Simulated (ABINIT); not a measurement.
**Converging GW for AlN (P6_3/mmc) in ABINIT**

Aim: raise bands and screening cutoff together for AlN (P6_3/mmc) and follow gap and time.

Calculated with ABINIT 10.8.3; LDA and many-body steps on it, plane waves.

## 1. Starting point

It takes space group P6_3/mmc (No. 194, hexagonal). Conventional cell: a = 3.312 Å, b = 3.312 Å, c = 4.188 Å, α = 90.00°, β = 90.00°, γ = 120.00°. Nearest to Al lie 5 N at 1.91 to 2.09 Å. Nearest to N lie 5 Al at 1.91 to 2.09 Å. Farther neighbours and most contacts between anions are not listed.

The cell and positions are those that the Materials Project relaxed with its own functionals (PBE, PBE+U or r2SCAN), kept fixed. This is not the form that AlN usually takes at ambient conditions.

## 2. Empty states on the mesh, 3×3×4 mesh, 1026 bands

This step: ABINIT 10.8.3; DFT, LDA, plane waves, norm-conserving pseudopotentials.

The sums over transitions need many empty states on a uniform mesh; this step solves for them.

Input file run.abi:

```
acell 3*1.0 Angstrom
rprim 
  3.312115741816 -0.000000000004 0.000000000000
  -1.656057870905 2.868376372688 0.000000000000
  0.000000000000 0.000000000000 4.187563000000
ntypat 2
znucl 13 7
natom 4
typat 1 1 2 2
xred 
  0.333333333333 0.666666666667 0.750000000000
  0.666666666667 0.333333333333 0.250000000000
  0.333333333333 0.666666666667 0.250000000000
  0.666666666667 0.333333333333 0.750000000000
pp_dirpath "pseudos"
pseudos "Al.upf, N.upf"
ecut 36
ngkpt 3 3 4
nshiftk 1
shiftk 0 0 0
kptopt 1
chksymbreak 0
irdden 1
istwfk *1
nband 1026
prtvol 0
optdriver 6
gwr_task "HDIAGO"
paral_kgb 0
occopt 1
indata_prefix "in"
outdata_prefix "out"
tmpdata_prefix "tmp"
```

Started as:

```bash
> OMP_NUM_THREADS=1 mpirun -n 4 abinit run.abi > log
```

The program printed:

```text
.Version 10.8.3 of ABINIT. v10.8.2 released Aug 2026.

 Symmetries : space group P6_3/m m c (#194); Bravais hP (primitive hexag.)
[... echo of the input left out ...]
== DATASET  1 ==================================================================
-   mpi_nproc: 4, omp_nthreads: 1 (-1 if OMP is not activated)

--- !DatasetInfo
iteration_state: {dtset: 1, }
dimensions: {natom: 4, nkpt: 9, mband: 1026, nsppol: 1, nspinor: 1, nspden: 1, mpw: 2799, }
cutoff_energies: {ecut:  36.0, pawecutdg:  -1.0, }
[...]
Direct band gap semiconductor
 Fundamental gap:     3.298 (eV)
   VBM:     7.479 (eV) at k: [ 0.0000E+00,  0.0000E+00,  0.0000E+00]
   CBM:    10.777 (eV) at k: [ 0.0000E+00,  0.0000E+00,  0.0000E+00]
 Direct gap:         3.298 (eV) at k: [ 0.0000E+00,  0.0000E+00,  0.0000E+00]

== END DATASET(S) ==============================================================
================================================================================

 -outvars: echo values of variables after computation  --------
           etotal      0.0000000000E+00
            nband        1026
             nkpt           9
          spgroup         194
 [... the other variables as echoed above ...]

 Calculation completed.
```

Run time: 49 s. Hardware: 4 MPI ranks of Arm Neoverse V2, shared host; peak memory 2 GiB; 3.3 min of CPU time.

This step gave:

- gap: 3.298 eV
- k of the valence top: 0, 0, 0
- k of the conduction bottom: 0, 0, 0
- least direct gap: 3.298 eV
- k points computed: 9
- lowest point of the top converged band, above the valence top: 478.4705 eV

On this mesh the gap is 3.298 eV.

The density comes from a self-consistent run that is not shown.

## 3. Screening, 3×3×4 mesh, 208 bands, screening to 203.5 eV

The RPA dielectric matrix is built and inverted for each q.

This step: RPA screening on LDA, plane waves, norm-conserving pseudopotentials.

run.abi, as its differences from that of step 2:

```diff
@@ -22,10 +22,11 @@
 chksymbreak 0
-irdden 1
 istwfk *1
-nband 1026
-prtvol 0
-optdriver 6
-gwr_task "HDIAGO"
-paral_kgb 0
 occopt 1
+irdwfk 1
+optdriver 3
+nband 208
+ecuteps 7.48
+inclvkb 2
+awtr 1
+symchi 1
 indata_prefix "in"
```

The program printed:

```text
.Version 10.8.3 of ABINIT. v10.8.2 released Aug 2026.

 Symmetries : space group P6_3/m m c (#194); Bravais hP (primitive hexag.)
[... echo of the input left out ...]
== DATASET  1 ==================================================================
-   mpi_nproc: 4, omp_nthreads: 1 (-1 if OMP is not activated)

--- !DatasetInfo
iteration_state: {dtset: 1, }
dimensions: {natom: 4, nkpt: 9, mband: 208, nsppol: 1, nspinor: 1, nspden: 1, mpw: 2799, }
cutoff_energies: {ecut:  36.0, pawecutdg:  -1.0, }
electrons: {nelect:   1.60000000E+01, charge:   0.00000000E+00, occopt:   1.00000000E+00, tsmear:   1.00000000E-02, }

 SCREENING: Calculation of the susceptibility and dielectric matrices

 Based on a program developped by R.W. Godby, V. Olevano, G. Onida, and L. Reining.
 Incorporated in ABINIT by V. Olevano, G.-M. Rignanese, and M. Torrent.
.Using double precision arithmetic ; gwpc =  8

[... cell and pseudopotentials left out ...]
--------------------------------------------------------------------------------

 ==== K-mesh for the wavefunctions ====
 Number of points in the irreducible wedge :     9
[... list of points left out ...]
 Together with 24 symmetry operations and time-reversal symmetry
 yields    36 points in the full Brillouin Zone.

 ==== Q-mesh for the screening function ====
 Number of points in the irreducible wedge :     9
[... list of points left out ...]
 Together with 24 symmetry operations and time-reversal symmetry
 yields    36 points in the full Brillouin Zone.

 setmesh: FFT mesh size selected  =    24x   24x   32
          total number of points  =        18432

 vcoul_init : cutoff-mode = AUXILIARY_FUNCTION
 q-points for optical limit:   1
     1)      0.000010    0.000020    0.000030

- screening: taking advantage of time-reversal symmetry
- Maximum band index for partially occupied states nbvw = 8
- Remaining bands to be divided among processors   nbcw = 200
- Number of bands treated by each node ~50

 Number of electrons calculated from density =   16.0000; Expected =   16.0000
 average of density, n =  0.059596
 r_s =    1.5882
 omega_plasma =   23.5486 [eV]

 calculating chi0 at frequencies [eV] :
  1    0.000000E+00    0.000000E+00
  2    0.000000E+00    2.354864E+01

--------------------------------------------------------------------------------
  q-point number  1        q = ( 0.000000, 0.000000, 0.000000) [r.l.u.]
--------------------------------------------------------------------------------
[... chi0 elements left out ...]
 For q-point:  0.000010 0.000020 0.000030
  dielectric constant =   4.7375
  dielectric constant without local fields =   5.2134

  Average fulfillment of the sum rule on Im[epsilon] for q-point    1 :     91.67  [%]
[... wings left out ...]
  q-point number  2        q = ( 0.333333, 0.000000, 0.000000) [r.l.u.]
--------------------------------------------------------------------------------
[... chi0 elements left out ...]
  Average fulfillment of the sum rule on Im[epsilon] for q-point    2 :     94.03  [%]

 [... 7 further q-points ...]
```

Wall time 22 s (4 MPI ranks); peak memory 1 GiB.

Numbers from this step:

```
ε∞ with local fields, on this mesh, along the program's q direction : 4.737
the same without local fields                                       : 5.213
plasma frequency                                                    : 23.55 eV
plane waves in the screening matrix                                 : 249
```

Local fields lower ε∞ by 9 %. On a Γ-centred mesh this coarse the value itself is usually too large, while a short band sum pulls it down.

## 4. 208 bands, 203.5 eV

The self-energy is evaluated for the states that the input lists, and the levels follow from it, in one-shot runs by the linearised quasiparticle equation.

This step: G0W0 on LDA, plane waves, norm-conserving pseudopotentials.

run.abi, as its differences from that of step 3:

```diff
@@ -25,8 +25,17 @@
 irdwfk 1
-optdriver 3
+optdriver 4
 nband 208
+gwcalctyp 0
+ecutsigx 36
+symsigma 1
+nkptgw 2
+kptgw 
+  0.0000000000 0.0000000000 0.0000000000
+  0.0000000000 0.0000000000 0.5000000000
+bdgw 
+  6 10
+  5 10
 ecuteps 7.48
-inclvkb 2
-awtr 1
-symchi 1
+irdscr 1
+ppmodel 1
 indata_prefix "in"
```

The program printed:

```text
.Version 10.8.3 of ABINIT. v10.8.2 released Aug 2026.

 Symmetries : space group P6_3/m m c (#194); Bravais hP (primitive hexag.)
[... echo of the input left out ...]
== DATASET  1 ==================================================================
-   mpi_nproc: 4, omp_nthreads: 1 (-1 if OMP is not activated)

--- !DatasetInfo
iteration_state: {dtset: 1, }
dimensions: {natom: 4, nkpt: 9, mband: 208, nsppol: 1, nspinor: 1, nspden: 1, mpw: 2799, }
cutoff_energies: {ecut:  36.0, pawecutdg:  -1.0, }
electrons: {nelect:   1.60000000E+01, charge:   0.00000000E+00, occopt:   1.00000000E+00, tsmear:   1.00000000E-02, }

 SIGMA: Calculation of the GW corrections

 Based on a program developped by R.W. Godby, V. Olevano, G. Onida, and L. Reining.
 Incorporated in ABINIT by V. Olevano, G.-M. Rignanese, and M. Torrent.
.Using double precision arithmetic ; gwpc =  8

[... cell and pseudopotentials left out ...]
--------------------------------------------------------------------------------

 ==== K-mesh for the wavefunctions ====
 Number of points in the irreducible wedge :     9
[... list of points left out ...]
 Together with 24 symmetry operations and time-reversal symmetry
 yields    36 points in the full Brillouin Zone.

 ==== Q-mesh for screening function ====
 Number of points in the irreducible wedge :     9
[... list of points left out ...]
 Together with 24 symmetry operations and time-reversal symmetry
 yields    36 points in the full Brillouin Zone.

 vcoul_init : cutoff-mode = AUXILIARY_FUNCTION
 q-points for optical limit:   1
     1)      0.000010    0.000020    0.000030
 setmesh: FFT mesh size selected  =    36x   36x   48
          total number of points  =        62208

 Number of electrons calculated from density =   16.0000; Expected =   16.0000
 average of density, n =  0.059596
 r_s =    1.5882
 omega_plasma =   23.5486 [eV]

 === KS Band Gaps ===
  >>>> For spin  1
   Minimum direct gap =   3.2978 [eV], located at k-point      :   0.0000  0.0000  0.0000
   Fundamental gap    =   3.2978 [eV], Top of valence bands at :   0.0000  0.0000  0.0000
                                       Bottom of conduction at :   0.0000  0.0000  0.0000
 SIGMA fundamental parameters:
 PLASMON POLE MODEL  1
 number of plane-waves for SigmaX                 2763
 number of plane-waves for SigmaC and W            249
 number of plane-waves for wavefunctions          2763
 number of bands                                   208
 number of independent spin polarizations            1
 number of spinorial components                      1
 number of k-points in IBZ                           9
 number of q-points in IBZ                           9
 number of symmetry operations                      24
 number of k-points in BZ                           36
 number of q-points in BZ                           36
 number of frequencies for dSigma/dE                 9
 frequency step for dSigma/dE [eV]                0.25
 number of omega for Sigma on real axis              0
 max omega for Sigma on real axis  [eV]           0.00
 zcut for avoiding poles [eV]                     0.10

 EPSILON^-1 parameters (SCR file):
 dimension of the eps^-1 matrix on file            249
 dimension of the eps^-1 matrix used               249
 number of plane-waves for wavefunctions          2763
 number of bands                                   208
 number of q-points in IBZ                           9
 number of frequencies                               2
 number of real frequencies                          1
 number of imag frequencies                          1

 matrix elements of self-energy operator (all in [eV])

 Perturbative Calculation

--- !SelfEnergy_ee
iteration_state: {dtset: 1, }
kpoint     : [   0.000,    0.000,    0.000, ]
spin       : 1
KS_gap     :    3.298
QP_gap     :    4.620
Delta_QP_KS:    1.322
data: !SigmaeeData |
     Band     E0 <VxcDFT>   SigX SigC(E0)      Z dSigC/dE  Sig(E)    E-E0       E
        6   5.877 -16.549 -20.488   2.938   0.791  -0.264 -17.341  -0.792   5.084
        7   5.877 -16.549 -20.488   2.938   0.791  -0.264 -17.341  -0.792   5.084
        8   7.479 -17.370 -20.617   2.480   0.794  -0.260 -17.978  -0.608   6.871
        9  10.777 -12.544  -7.781  -3.891   0.819  -0.221 -11.830   0.714  11.491
       10  11.740 -10.532  -5.350  -4.226   0.832  -0.202  -9.737   0.795  12.534

--- !SelfEnergy_ee
iteration_state: {dtset: 1, }
kpoint     : [   0.000,    0.000,    0.500, ]
spin       : 1
KS_gap     :    8.060
QP_gap     :    9.828
Delta_QP_KS:    1.768
data: !SigmaeeData |
     Band     E0 <VxcDFT>   SigX SigC(E0)      Z dSigC/dE  Sig(E)    E-E0       E
        5   5.006 -16.121 -20.376   3.138   0.788  -0.270 -17.001  -0.880   4.126
        6   5.006 -16.121 -20.376   3.138   0.788  -0.270 -17.001  -0.880   4.126
        7   5.006 -16.121 -20.376   3.138   0.788  -0.270 -17.001  -0.880   4.126
        8   5.006 -16.121 -20.376   3.138   0.788  -0.270 -17.001  -0.880   4.126
        9  13.065 -12.225  -6.839  -4.298   0.817  -0.225 -11.337   0.888  13.954
       10  13.065 -12.225  -6.839  -4.298   0.817  -0.225 -11.337   0.888  13.954

== END DATASET(S) ==============================================================
================================================================================

 -outvars: echo values of variables after computation  --------
           etotal      0.0000000000E+00
            nband         208
             nkpt           9
          spgroup         194
 [... the other variables as echoed above ...]

 Calculation completed.
```

Elapsed: 14 s, on 4 MPI ranks; peak memory 1 GiB; 58 s of CPU time.

This step gave:

* G0W0 gap on the points computed: 4.620 eV
* starting gap on the mesh: 3.298 eV
* k of the valence top: 0, 0, 0
* k of the conduction bottom: 0, 0, 0
* Z at the valence top: 0.794
* Z at the conduction bottom: 0.819
* least direct G0W0 gap on the computed points: 4.620 eV

The gap on the mesh goes from 3.30 eV to 4.62 eV, a correction of +1.32 eV.

## 5. Screening, 3×3×4 mesh, 312 bands, screening to 269.4 eV

This step: RPA screening on LDA, plane waves, norm-conserving pseudopotentials.

run.abi, as its differences from that of step 4:

```diff
@@ -25,17 +25,8 @@
 irdwfk 1
-optdriver 4
-nband 208
-gwcalctyp 0
-ecutsigx 36
-symsigma 1
-nkptgw 2
-kptgw 
-  0.0000000000 0.0000000000 0.0000000000
-  0.0000000000 0.0000000000 0.5000000000
-bdgw 
-  6 10
-  5 10
-ecuteps 7.48
-irdscr 1
-ppmodel 1
+optdriver 3
+nband 312
+ecuteps 9.9
+inclvkb 2
+awtr 1
+symchi 1
 indata_prefix "in"
```

The program printed:

```text
.Version 10.8.3 of ABINIT. v10.8.2 released Aug 2026.

 Symmetries : space group P6_3/m m c (#194); Bravais hP (primitive hexag.)
[... echo of the input left out ...]
== DATASET  1 ==================================================================
-   mpi_nproc: 4, omp_nthreads: 1 (-1 if OMP is not activated)

--- !DatasetInfo
iteration_state: {dtset: 1, }
dimensions: {natom: 4, nkpt: 9, mband: 312, nsppol: 1, nspinor: 1, nspden: 1, mpw: 2799, }
cutoff_energies: {ecut:  36.0, pawecutdg:  -1.0, }
electrons: {nelect:   1.60000000E+01, charge:   0.00000000E+00, occopt:   1.00000000E+00, tsmear:   1.00000000E-02, }

 SCREENING: Calculation of the susceptibility and dielectric matrices

 Based on a program developped by R.W. Godby, V. Olevano, G. Onida, and L. Reining.
 Incorporated in ABINIT by V. Olevano, G.-M. Rignanese, and M. Torrent.
.Using double precision arithmetic ; gwpc =  8

[... cell and pseudopotentials left out ...]
--------------------------------------------------------------------------------

 ==== K-mesh for the wavefunctions ====
 Number of points in the irreducible wedge :     9
[... list of points left out ...]
 Together with 24 symmetry operations and time-reversal symmetry
 yields    36 points in the full Brillouin Zone.

 ==== Q-mesh for the screening function ====
 Number of points in the irreducible wedge :     9
[... list of points left out ...]
 Together with 24 symmetry operations and time-reversal symmetry
 yields    36 points in the full Brillouin Zone.

 setmesh: FFT mesh size selected  =    24x   24x   36
          total number of points  =        20736

 vcoul_init : cutoff-mode = AUXILIARY_FUNCTION
 q-points for optical limit:   1
     1)      0.000010    0.000020    0.000030

- screening: taking advantage of time-reversal symmetry
- Maximum band index for partially occupied states nbvw = 8
- Remaining bands to be divided among processors   nbcw = 304
- Number of bands treated by each node ~76

 Number of electrons calculated from density =   16.0000; Expected =   16.0000
 average of density, n =  0.059596
 r_s =    1.5882
 omega_plasma =   23.5486 [eV]

 calculating chi0 at frequencies [eV] :
  1    0.000000E+00    0.000000E+00
  2    0.000000E+00    2.354864E+01

--------------------------------------------------------------------------------
  q-point number  1        q = ( 0.000000, 0.000000, 0.000000) [r.l.u.]
--------------------------------------------------------------------------------
[... chi0 elements left out ...]
 For q-point:  0.000010 0.000020 0.000030
  dielectric constant =   4.7335
  dielectric constant without local fields =   5.2137

  Average fulfillment of the sum rule on Im[epsilon] for q-point    1 :     95.25  [%]
[... wings left out ...]
  q-point number  2        q = ( 0.333333, 0.000000, 0.000000) [r.l.u.]
--------------------------------------------------------------------------------
[... chi0 elements left out ...]
  Average fulfillment of the sum rule on Im[epsilon] for q-point    2 :     96.72  [%]

 [... 7 further q-points ...]
```

Elapsed: 57 s, on 4 MPI ranks; peak memory 1.4 GiB; 3.8 min of CPU time.

Numbers from this step:

```yaml
eps_infinity_with_local_fields_on_this_mesh_along_the_program_s_q_direction: 4.734
the_same_without_local_fields: 5.214
plasma_frequency: 23.55 eV
plane_waves_in_the_screening_matrix: 413
```

(Continued in part 2 of 2.)

[Paths, hosts, dates, memory and timing lines, banners, echoed tables and standing remarks are left out of the program output.]

[Logs are printed without paths, hosts, clocks, repeated set-up lines and the standing remarks that a program may print on its own settings, such as how far it seeks lower states.]

[Runs of the session that timed out or met a known fault of the program may be left out.]

[Hosts, paths, dates, database ids (printed as entryN), source tags and the programs' standing remarks are cut or masked in the printed files.]

[G0W0 gaps are taken among the corrected bands and points alone; a level outside them can change the order at an edge.]

[Where the unnamed code stands beside ABINIT at settings called matched, ABINIT's density can come from a denser mesh and the files from another edition; pairs whose starting gaps differed by over 0.03 eV were left out, so agreement reads better than it is.]
